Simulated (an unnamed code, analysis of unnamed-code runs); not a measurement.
Records of electronic-structure calculations.

## ΔSCF for V_S (site 2) in SrAl2S4 (Cccm)

The cell holds 55 atoms: 8 Sr, 16 Al and 31 S. Its edges and angles: a = 14.481 Å, b = 11.830 Å, c = 11.780 Å, α = 75.7°, β = 52.3°, γ = 52.0°. It derives from SrAl2S4 (space group Cccm). Nearest the centre at fractional (0.417, 0.417, 0.833): Al12 at 2.44 Å, Al14 at 2.45 Å, S48 at 3.05 Å, Sr8 at 3.21 Å, Sr6 at 3.23 Å, S52 at 3.33 Å, S49 at 3.34 Å, Al18 at 3.73 Å. The cell carries charge +1.

| Property | Result |
| --- | --- |
| method | plane-wave PAW DFT, LDA; Delta-SCF with one electron moved between two levels, relaxation of all atoms (and 4 further levels or steps) |
| program | unnamed code and analysis of the unnamed code runs 0.2.0 |
| settings of one run | cutoff 420 eV, 1×1×1 k-mesh, smearing width 0.01 eV, host energy dense -1136.96 eV/atom, host miss at planned k 0.00515913 eV/atom, planned k 1x1x1 Gamma-centred, transition between two localised levels, KS gap 2.4229 eV, participation (6.32473, 7.04277), cell from the host's, relaxed in a run of its own |
| cost | 21 runs, 6.6 min in all on 4 threads of Intel Xeon Platinum 8375C at 2.90GHz (Ice Lake), shared host (the runs of this entry) |
| notes | The cell carries charge +1 in a uniform background. The run is spin-polarised, with a total moment of 1.00 μB a cell (absolute 1.08). One k-point samples the zone, so gaps and level spacings can miss the band edges. The program’s warnings: band table not solved further and moment headroom below auto. In this cell S is near 43.8, so a zero-phonon line would hold about e^(−S) = 9.6e-20 of the band: a broad band without a visible line. The transition’s oscillator strength, for one electron, is 0.24. Dipoles at one k-point of a small cell are rough, and the lifetime can be off by several times. What this leaves open: sampling at the zone centre alone can move energies of charged and open-shell states by tenths of an eV or more in cells of this size; LDA makes the gap too small and tends to spread out bound carriers. |
| zero-phonon energy (LDA) | 1.60 eV |
| vertical absorption | 2.44 eV |
| vertical emission | 0.91 eV |
| Stokes shift | 1.53 eV |
| ΔQ | 4.74 amu½ Å |
| Huang–Rhys factor on the line (ground state) | 43.8 |
| phonon energy of the effective mode | 16 meV |
| radiative lifetime | 27 ns |

V_S (site 2) at charge +1 has its zero-phonon energy at 1.60 eV under LDA, absorbs at 2.44 eV and emits at 0.91 eV. From the lower to the upper state's minimum the largest moves are 0.34 to 0.47 Å, by 1 S and 2 Al atoms, 2.4 to 3.5 Å from the defect's centre.

[Hosts, paths, dates, database ids (printed as entryN), source tags and the programs' standing remarks are cut or masked in the printed files.]
